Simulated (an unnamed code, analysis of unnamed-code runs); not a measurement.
## H_i (antibonding, by As) (0) in a 54-atom cell of AlAs (F-43m)

How does the lattice of AlAs (F-43m) respond to H_i (antibonding, by As) at charge 0, and which states lie at the filling edge? The model is a cell of 54 host atoms with 1 H put in.

Main program and level: unnamed code; plane-wave PAW DFT, PBE; relaxation and single points of a defect supercell.

**1. Set-up**

The cell holds 55 atoms: 27 Al, 27 As and 1 H. Cell: a = 12.150 Å, b = 12.150 Å, c = 12.150 Å, α = 60.0°, β = 60.0°, γ = 60.0°. It derives from AlAs (space group F-43m). Nearest the centre at fractional (0.469, 0.469, 0.261): H55 at 0.00 Å, As28 at 1.54 Å, Al33 at 2.45 Å, Al45 at 2.45 Å, Al27 at 2.45 Å, As32 at 2.93 Å, As44 at 2.93 Å, As26 at 2.93 Å.

Coordinates:

```xyz
55
Lattice="0.0000 8.5915 8.5915 8.5915 0.0000 8.5915 8.5915 8.5915 0.0000" Properties=species:S:1:pos:R:3 pbc="T T T"
Al    0.0000    0.0000    0.0000
As    1.4319    1.4319    1.4319
Al    2.8638    2.8638    0.0000
As    4.2957    4.2957    1.4319
Al    5.7276    5.7276    0.0000
As    7.1596    7.1596    1.4319
Al    2.8638    0.0000    2.8638
As    4.2957    1.4319    4.2957
Al    5.7276    2.8638    2.8638
As    7.1596    4.2957    4.2957
Al    8.5915    5.7276    2.8638
As   10.0234    7.1596    4.2957
Al    5.7276    0.0000    5.7276
As    7.1596    1.4319    7.1596
Al    8.5915    2.8638    5.7276
As   10.0234    4.2957    7.1596
Al   11.4553    5.7276    5.7276
As   12.8872    7.1596    7.1596
Al    0.0000    2.8638    2.8638
As    1.4319    4.2957    4.2957
Al    2.8638    5.7276    2.8638
As    4.2957    7.1596    4.2957
Al    5.7276    8.5915    2.8638
As    7.1596   10.0234    4.2957
Al    2.8638    2.8638    5.7276
As    4.2957    4.2957    7.1596
Al    5.7276    5.7276    5.7276
As    7.1596    7.1596    7.1596
Al    8.5915    8.5915    5.7276
As   10.0234   10.0234    7.1596
Al    5.7276    2.8638    8.5915
As    7.1596    4.2957   10.0234
Al    8.5915    5.7276    8.5915
As   10.0234    7.1596   10.0234
Al   11.4553    8.5915    8.5915
As   12.8872   10.0234   10.0234
Al    0.0000    5.7276    5.7276
As    1.4319    7.1596    7.1596
Al    2.8638    8.5915    5.7276
As    4.2957   10.0234    7.1596
Al    5.7276   11.4553    5.7276
As    7.1596   12.8872    7.1596
Al    2.8638    5.7276    8.5915
As    4.2957    7.1596   10.0234
Al    5.7276    8.5915    8.5915
As    7.1596   10.0234   10.0234
Al    8.5915   11.4553    8.5915
As   10.0234   12.8872   10.0234
Al    5.7276    5.7276   11.4553
As    7.1596    7.1596   12.8872
Al    8.5915    8.5915   11.4553
As   10.0234   10.0234   12.8872
Al   11.4553   11.4553   11.4553
As   12.8872   12.8872   12.8872
H     6.2682    6.2682    8.0510
```

The host's dielectric constants go in as inputs: 9.51 for the electrons alone, 11.54 with the ions, computed on the host (DFPT, PBEsol, on the r2SCAN cell), and a cell off the functional's own equilibrium shifts the ionic part.

The cell's shortest repeat is 12.2 Å.

The run is spin-polarised, with the moment locked to 1 μB.

**2. Relaxing the atoms, PBE**

Each atom starts 0.05 Å or so off its site in a random direction: a symmetric start keeps its symmetry, and would miss off-centre moves and Jahn–Teller distortions. Forces are taken at the zone centre alone. The electron count is odd, so at least one spin is unpaired; this run locks the moment at 1 μB.

Input file q0_M1.relax_smeared/input.yaml:

```yaml
crystal:
  lattice:
    - [0.0, 2.86382453, 2.86382453]
    - [2.86382453, 0.0, 2.86382453]
    - [2.86382453, 2.86382453, 0.0]
  atoms:
    - { symbol: Al, position: [0.0, 0.0, 0.0] }
    - { symbol: As, position: [0.25, 0.25, 0.25] }
  supercell: [3, 3, 3]
  defects:
    - { interstitial: { symbol: H, position: [0.468545, 0.468545, 0.261033] } }
basis:
  ecutwfc: 420
  xc_grid: 2
hamiltonian:
  xc: pbe
  pseudopotentials: { kind: paw, paw: { folder: soft_1 } }
kpoints:
  mp_grid: { grid: [1, 1, 1] }
magnetization:
  spin_polarized: true
  initial_magnetization: 1
  spin_locking: { lock_magnetization: hard }
scf:
  occupations: { method: fermi_dirac, width: 0.01 }
  max_iter: 60
output:
  forces: true
  charged_corrections: { epsilon: 9.51, static_epsilon: 11.54 }
relax:
  f_tol: 0.01
  max_steps: 80
  random_displacement: { amplitude: 0.05, seed: 6105 }
checkpoint:
  write: "../q0_M1.relax_smeared.run"
  compress: false
  write_wavefunctions: true
  write_every: 100000
```

The run is started by

```
$ dft run input.yaml --threads 4 --pin off --max-ram 7536MiB --backend cpu --events-out ev --progress --plain --runs-dir out
```

Numbers of over 12 decimals in the logs are rounded to 6 here.

Output:

```text
[... repeated set-up lines and file paths are left out, and long positions are rounded to six places ...]
Engine: dft, aarch64-unknown-linux-gnu
Pseudopotentials: kind: paw
Pseudopotential: Al, paw, valence charge 3, recommended cutoff 420 eV (normal), soft_1/Al.paw
Pseudopotential: As, paw, valence charge 15, recommended cutoff 420 eV (normal), soft_1/As.paw
Pseudopotential: H, paw, valence charge 1, recommended cutoff 420 eV (normal), soft_1/H.paw
Functional definition: PBE
  parameter kappa = 0.804
  parameter beta = 0.066725
  exchange = pbe_x(kappa = kappa, mu = beta*pi^2/3)
  correlation = pbe_c(beta = beta)
Crystal: 55 atoms, lattice volume = 1268.332 Å³
Basis set: ecut = 420 eV, 24933 PW (Γ), exchange–correlation on 180×180×180 points (8 copies of the dense FFT grid, shifted against one another)
Bands: 299, of which v1, the nominal top of the filled ones, is band 244 counted from 1 (243 counted from 0)
Symmetry: 1 space group operations
k-points: 1
Non-local potential: Al, projectors of the file, l = 0: 2, l = 1: 2, l = 2: 1
Non-local potential: As, projectors of the file, l = 0: 2, l = 1: 2, l = 2: 3, l = 3: 1
Non-local potential: H, projectors of the file, l = 0: 2, l = 1: 1
PAW form: soft (Blöchl's): semilocal exchange-correlation on the pseudo side does not see the compensation charge
PAW one-centre angular grid: Al, 110 points (default); XC on 64 Gauss nodes
PAW one-centre angular grid: As, 590 points (default); XC on 64 Gauss nodes
PAW one-centre angular grid: H, 110 points (default); XC on 64 Gauss nodes
Initial density: superposition of atomic densities (chi_scale 0.1, normalization cell)
Starting moments: Σ|m| = 1 μB on 55 of 55 sites
Initial wavefunctions: pseudopotential atomic-orbital guess
Functional: x = pbe(κ = 0.804, μ = 0.219515), c = pbe(β = 0.066725)
SCF iter   1: F=—  HF=-145663.790147 eV  |F-HF|=—  |Δ(HF+E_count)|=         —  Δρ=2.09e-2 (↑2.09e-2 ↓2.06e-2)  dr2=3.06e1  dr2_m=5.95e-2  M=1.000 μB ∫|m|=1.019 μB  β_m=0.30  ethr=3.10e-3  ⟨swp⟩=6.0  Hψ=2176  notcnv=0  defer=20
preconditioner: auto → Resta (q_TF=auto, 2.326 Å⁻¹)  ε∞=4.4  [insulator: Δε(μ)=0.554 eV  Ē_g=8.290 eV  σ=0.010 eV  W_gap=1.00  n_scr=282 (ndim 8)  ℏωp=15.4 eV  f_vac=0.000  D(μ)=0.00/eV (n_scr^D=0)  ε∞_Penn≈4.4]
spin=Collinear: Resta preconditioning applied to the charge; magnetization (m = ρ↑ − ρ↓) channel mixes plain (no charge-response kernel on spin).
SCF iter   2: F=—  HF=-145660.083758 eV  |F-HF|=—  |Δ(HF+E_count)|=    3.71e0  Δρ=1.55e-2 (↑1.55e-2 ↓1.54e-2)  dr2=1.61e1  dr2_m=3.24e-2  M=1.000 μB ∫|m|=1.028 μB  β_m=0.65  ethr=3.10e-3  ⟨swp⟩=2.0  Hψ=702  notcnv=0  defer=79
SCF iter   3: F=—  HF=-145656.456738 eV  |F-HF|=—  |Δ(HF+E_count)|=    3.63e0  Δρ=2.51e-3 (↑2.50e-3 ↓2.51e-3)  dr2=3.93e-1  dr2_m=3.06e-4  M=1.000 μB ∫|m|=1.094 μB  β_m=0.63  ethr=3.10e-3  ⟨swp⟩=5.0  Hψ=745  notcnv=0  defer=79
SCF iter   4: F=—  HF=-145656.442339 eV  |F-HF|=—  |Δ(HF+E_count)|=   1.44e-2  Δρ=1.26e-3 (↑1.26e-3 ↓1.25e-3)  dr2=9.03e-2  dr2_m=7.09e-5  M=1.000 μB ∫|m|=1.108 μB  β_m=0.77  ethr=8.07e-5  ⟨swp⟩=2.5  Hψ=1190  notcnv=0  defer=97
SCF iter   5: F=—  HF=-145656.516839 eV  |F-HF|=—  |Δ(HF+E_count)|=   7.45e-2  Δρ=2.90e-4 (↑2.90e-4 ↓2.90e-4)  dr2=6.92e-3  dr2_m=1.96e-6  M=1.000 μB ∫|m|=1.113 μB  β_m=0.89  ethr=1.86e-5  ⟨swp⟩=3.5  Hψ=746  notcnv=0  defer=97
SCF iter   6: F=—  HF=-145656.529110 eV  |F-HF|=—  |Δ(HF+E_count)|=   1.23e-2  Δρ=7.72e-5 (↑7.72e-5 ↓7.65e-5)  dr2=3.84e-4  dr2_m=4.31e-7  M=1.000 μB ∫|m|=1.114 μB  β_m=0.94  ethr=1.42e-6  ⟨swp⟩=2.0  Hψ=732  notcnv=0  defer=97
SCF iter   7: F=—  HF=-145656.530195 eV  |F-HF|=—  |Δ(HF+E_count)|=   1.08e-3  Δρ=1.73e-5 (↑1.73e-5 ↓1.69e-5)  dr2=3.19e-5  dr2_m=2.15e-8  M=1.000 μB ∫|m|=1.113 μB  β_m=0.83  ethr=7.89e-8  ⟨swp⟩=2.0  Hψ=1050  notcnv=0  defer=97
SCF iter   8: F=—  HF=-145656.530194 eV  |F-HF|=—  |Δ(HF+E_count)|=   1.45e-6  Δρ=6.40e-6 (↑6.25e-6 ↓6.40e-6)  dr2=2.27e-6  dr2_m=7.15e-9  M=1.000 μB ∫|m|=1.113 μB  β_m=0.78  ethr=5.13e-10  ⟨swp⟩=2.5  Hψ=2082  notcnv=0
SCF iter   9: F=-145656.530197 eV  HF=-145656.530196 eV  |F-HF|=8.62e-7  |Δ(HF+E_count)|=   2.24e-6  Δρ=2.39e-6 (↑2.37e-6 ↓2.39e-6)  dr2=4.56e-7  dr2_m=1.06e-9  M=1.000 μB ∫|m|=1.113 μB  ethr=4.66e-10  ⟨swp⟩=4.0  Hψ=1628  notcnv=0
SCF 1 converged in 9 iterations: F = -145656.530197 eV  dr2 = 4.56e-7
  greatest PAW one-centre occupation: 0.999 electrons in one spin orbital (limit 2), on the As atom at site 27 (counted from 0), in its partial waves of l = 2
relax step   1: F+E_penalty+E_count = -145656.53019670 eV  Δ(F+E_penalty+E_count) = +0.000e0 eV  max|allowed force component| = 1.576e0 eV/Å  Δτ_max = 0.0000 Å  (9 SCF iters, dr2 threshold 2.50e-6 eV, accepted)
[... the SCF cycles and remarks between the steps are left out from here to the last step ...]
relax step   2: F+E_penalty+E_count = -145657.54684024 eV  Δ(F+E_penalty+E_count) = -1.017e0 eV  max|allowed force component| = 5.533e-1 eV/Å  Δτ_max = 0.1947 Å  (6 SCF iters, dr2 threshold 1.00e-4 eV, accepted)
relax step   3: F+E_penalty+E_count = -145657.67907332 eV  Δ(F+E_penalty+E_count) = -1.322e-1 eV  max|allowed force component| = 2.309e-1 eV/Å  Δτ_max = 0.2000 Å  (6 SCF iters, dr2 threshold 1.91e-5 eV, accepted)
relax step   4: F+E_penalty+E_count = -145657.70251904 eV  Δ(F+E_penalty+E_count) = -2.345e-2 eV  max|allowed force component| = 1.168e-1 eV/Å  Δτ_max = 0.1415 Å  (7 SCF iters, dr2 threshold 6.57e-6 eV, accepted)
relax step   5: F+E_penalty+E_count = -145657.71135731 eV  Δ(F+E_penalty+E_count) = -8.838e-3 eV  max|allowed force component| = 2.036e-2 eV/Å  Δτ_max = 0.0678 Å  (6 SCF iters, dr2 threshold 2.38e-6 eV, accepted)
SCF iter   1: F=—  HF=-145657.711398 eV  |F-HF|=—  |Δ(HF+E_count)|=         —  Δρ=9.39e-5 (↑9.04e-5 ↓9.39e-5)  dr2=3.54e-4  dr2_m=8.82e-6  M=1.000 μB ∫|m|=1.120 μB  β_m=0.30  ethr=5.14e-7  ⟨swp⟩=5.0  Hψ=1476  notcnv=0  defer=96
SCF iter   2: F=—  HF=-145657.711383 eV  |F-HF|=—  |Δ(HF+E_count)|=   1.51e-5  Δρ=6.85e-5 (↑6.62e-5 ↓6.85e-5)  dr2=1.91e-4  dr2_m=4.83e-6  M=1.000 μB ∫|m|=1.120 μB  β_m=0.65  ethr=7.27e-8  ⟨swp⟩=2.0  Hψ=728  notcnv=0  defer=96
SCF iter   3: F=—  HF=-145657.711361 eV  |F-HF|=—  |Δ(HF+E_count)|=   2.23e-5  Δρ=6.85e-6 (↑6.85e-6 ↓6.35e-6)  dr2=2.10e-6  dr2_m=5.32e-8  M=1.000 μB ∫|m|=1.120 μB  β_m=0.71  ethr=3.92e-8  ⟨swp⟩=2.0  Hψ=989  notcnv=0  defer=96
SCF iter   4: F=—  HF=-145657.711680 eV  |F-HF|=—  |Δ(HF+E_count)|=   3.19e-4  Δρ=2.78e-6 (↑2.78e-6 ↓2.36e-6)  dr2=3.71e-7  dr2_m=8.23e-9  M=1.000 μB ∫|m|=1.120 μB  β_m=0.71  ethr=4.31e-10  ⟨swp⟩=2.5  Hψ=990  notcnv=0  defer=96
iter 5 did not close the SCF: its close was put off for a magnetic moment that had not settled (scf_convergence_deferred on its scf_iter line)
SCF iter   5: F=-145657.711680 eV  HF=-145657.711680 eV  |F-HF|=3.04e-8  |Δ(HF+E_count)|=   8.44e-8  Δρ=1.02e-6 (↑1.02e-6 ↓9.04e-7)  dr2=5.18e-8  dr2_m=1.38e-9  M=1.000 μB ∫|m|=1.120 μB  β_m=0.83  ethr=2.05e-11  ⟨swp⟩=4.0  Hψ=2067  notcnv=0
SCF iter   6: F=-145657.711680 eV  HF=-145657.711680 eV  |F-HF|=3.99e-9  |Δ(HF+E_count)|=   4.08e-8  Δρ=2.62e-7 (↑2.62e-7 ↓2.58e-7)  dr2=4.26e-9  dr2_m=4.01e-11  M=1.000 μB ∫|m|=1.120 μB  ethr=1.06e-11  ⟨swp⟩=1.5  Hψ=1596  notcnv=0
SCF 6 converged in 6 iterations: F = -145657.711680 eV  dr2 = 4.26e-9
relax step   6: F+E_penalty+E_count = -145657.71168001 eV  Δ(F+E_penalty+E_count) = -3.227e-4 eV  max|allowed force component| = 5.802e-3 eV/Å  Δτ_max = 0.0090 Å  (6 SCF iters, accepted)
NSCF: frozen V_eff on 1 k-points
the band table was solved once a step of the walk had ended and its energy, with any forces and stress, was formed, with the checks that follow a solve (2376 applications of the Hamiltonian). They found nothing against the state; [...]
SCF converged after 6 iterations
Stability checked in part: among states of this total moment the steps that led to this state did not find it unstable. No probe was made; neither looks for a lower state of another moment (fixed_total_moment; see scf.lower_state_search)
Magnetization: 1.0000 μB (244.0000 up, 243.0000 down)
Absolute magnetization: 1.1249 μB (∫|ρ↑−ρ↓|, with the PAW one-centre terms)
Spin contamination: 0.0040 ħ² per cell (⟨S²⟩ above its minimum at these occupations)
Per-site moments (μB) at R_I (Å): [(-8.279021658566955e-5, 1.022305), (0.00110329, 1.020728), (0.000180397, 1.021332), [... 52 left out ...]
Free energy (F): -145657.711680 eV
Harris-Foulkes:  -145657.711680 eV  (|F-HF|=3.99e-9)
Internal energy: -145657.711680 eV  (E = F + TS)
E sigma→0 (E₀):  -145657.711680 eV
Fermi energy:    6.892092 (↑ 7.093806, ↓ 6.524861) eV
--- Per-component energies (eV) ---
  E_band       = -7383.454176
  E_kinetic    = 3288.995139
  E_local      = -65146.701913  (includes V_loc(G=0)·N_el)
  E_nonlocal   = -10351.165995
  E_hartree    = 35378.229976
  E_xc         = -2929.285564
  E_vxc        = -2793.237627  (∫ρ·V_xc dr)
  E_paw        = -67044.077009  (= ΣΔE_a)
  E_vpaw       = -3137.803359  (= ΣTr[D̂ρ^β])
  E_aug_tail   = -0.001036  (compensation charges beyond the density's cutoff)
  E_ewald      = -38853.705277
  E_smearing   = -0.000000  (= −TS)
  E_closure    = 0.000000  (closes the sum)
  Σ components = -145657.711680   (vs F -145657.711680, Δ=0.00e0)
--- Forces (eV/Å), atoms counted from 1 ---
  atom   1  Al     0.00054364     0.00044406    -0.00044486
  atom   2  As    -0.00008396    -0.00000426     0.00025504
  [... 23 atoms left out ...]
  atom  26  As     0.00000666    -0.00007905     0.00232861
  atom  27  Al    -0.00028248    -0.00021424    -0.00522504
  atom  28  As    -0.00229626    -0.00174286     0.00227876
  [... 3 atoms left out ...]
  atom  32  As    -0.00254741    -0.00005027     0.00013798
  atom  33  Al     0.00531156    -0.00036170     0.00019974
  [... 9 atoms left out ...]
  atom  43  Al     0.00107447    -0.00004198     0.00028175
  atom  44  As    -0.00010531    -0.00265620     0.00013478
  atom  45  Al    -0.00041289     0.00580155     0.00020697
  [... 3 atoms left out ...]
  atom  49  Al    -0.00016013    -0.00041545    -0.00127934
  [... 5 atoms left out ...]
  atom  55  H     -0.00133002    -0.00222831     0.00190326
  max |Σ_I F_I| component: 3.54e-6 eV/Å
--- Band table (eV) ---
  k-point 0 ↑: bands = ["-28.7199", "-28.6775", "-28.6775", "-28.6201", [... 291 left out ...] "10.9506", "11.9668", "11.9668", "11.9741"]
  k-point 0 ↓: bands = ["-28.7082", "-28.6733", "-28.6733", "-28.6048", [... 291 left out ...] "11.0982", "11.9811", "11.9811", "12.0108"]
--- Relaxed structure (6 steps of the walk, 6 accepted, 0 SCFs on fresh bases) ---
  F+E_penalty+E_count = -145657.71168001 eV   max|allowed force component| = 5.802e-3 eV/Å
  atoms:
    - { symbol: Al, position: [-0.000692, -0.000546, 0.002657] }
    - { symbol: As, position: [0.083470, 0.083605, 0.084153] }
    [... 23 atoms left out ...]
    - { symbol: As, position: [0.415813, 0.415949, 0.081385] }
    - { symbol: Al, position: [0.329917, 0.330053, 0.329756] }
    - { symbol: As, position: [0.431414, 0.431547, 0.372554] }
    [... 3 atoms left out ...]
    - { symbol: As, position: [0.415821, 0.753918, 0.081381] }
    - { symbol: Al, position: [0.329929, 0.677337, 0.329749] }
    [... 9 atoms left out ...]
    - { symbol: Al, position: [0.665363, 0.333035, 0.003183] }
    - { symbol: As, position: [0.753796, 0.415944, 0.081393] }
    - { symbol: Al, position: [0.677202, 0.330055, 0.329762] }
    [... 3 atoms left out ...]
    - { symbol: Al, position: [0.665376, 0.665497, 0.003175] }
    [... 5 atoms left out ...]
    - { symbol: H, position: [0.486025, 0.486050, 0.208872] }
```

Wall time 99 s (4 threads of Arm Neoverse V2, shared host); peak memory 2.6 GiB; 6.5 min of CPU time.

Relaxation path:

```
step  energy less that of the first step (eV)  largest force component (eV/Å)
   1                                   0.0000                          1.5759
   2                                  -1.0166                          0.5533
   3                                  -1.1489                          0.2309
   4                                  -1.1723                          0.1168
   5                                  -1.1812                          0.0204
   6                                  -1.1815                          0.0058
```

The atoms that moved most (Å, from the sites as typed, ahead of the random displacement, the mean shift of all atoms taken out):

```
atom      dx      dy      dz  length
 H55  -0.297  -0.296   0.296   0.514
As28  -0.250  -0.250   0.250   0.434
Al27  -0.058  -0.058  -0.062   0.103
Al33   0.062  -0.058   0.058   0.103
Al45  -0.058   0.062   0.058   0.103
As22   0.008   0.020  -0.029   0.036
As40   0.008   0.029  -0.020   0.036
As10   0.020   0.008  -0.029   0.036
```

The largest force component ends at 0.0058 eV/Å, within the tolerance of 0.01 eV/Å. The energy fell by 1.18 eV, counted from the randomly displaced start.

Neighbours of H55 at the end:

```
atom  distance (Å)
As28         1.624
As44         2.687
As26         2.687
As32         2.688
Al45         2.715
Al27         2.715
Al33         2.716
Al43         3.098
Al49         3.099
Al31         3.099
```

(Part 1 of 2 ends here.)

[Logs are printed without paths, hosts, clocks, repeated set-up lines and the standing remarks that a program may print on its own settings, such as how far it seeks lower states.]

[Hosts, paths, dates, database ids (printed as entryN), source tags and the programs' standing remarks are cut or masked in the printed files.]

[A defect's name tells the site on which it was built; relaxed atoms can leave that site.]

[For some hosts the program warned that the k-mesh of the response run may be too coarse for force constants and the static dielectric constant; such warnings are not shown here.]
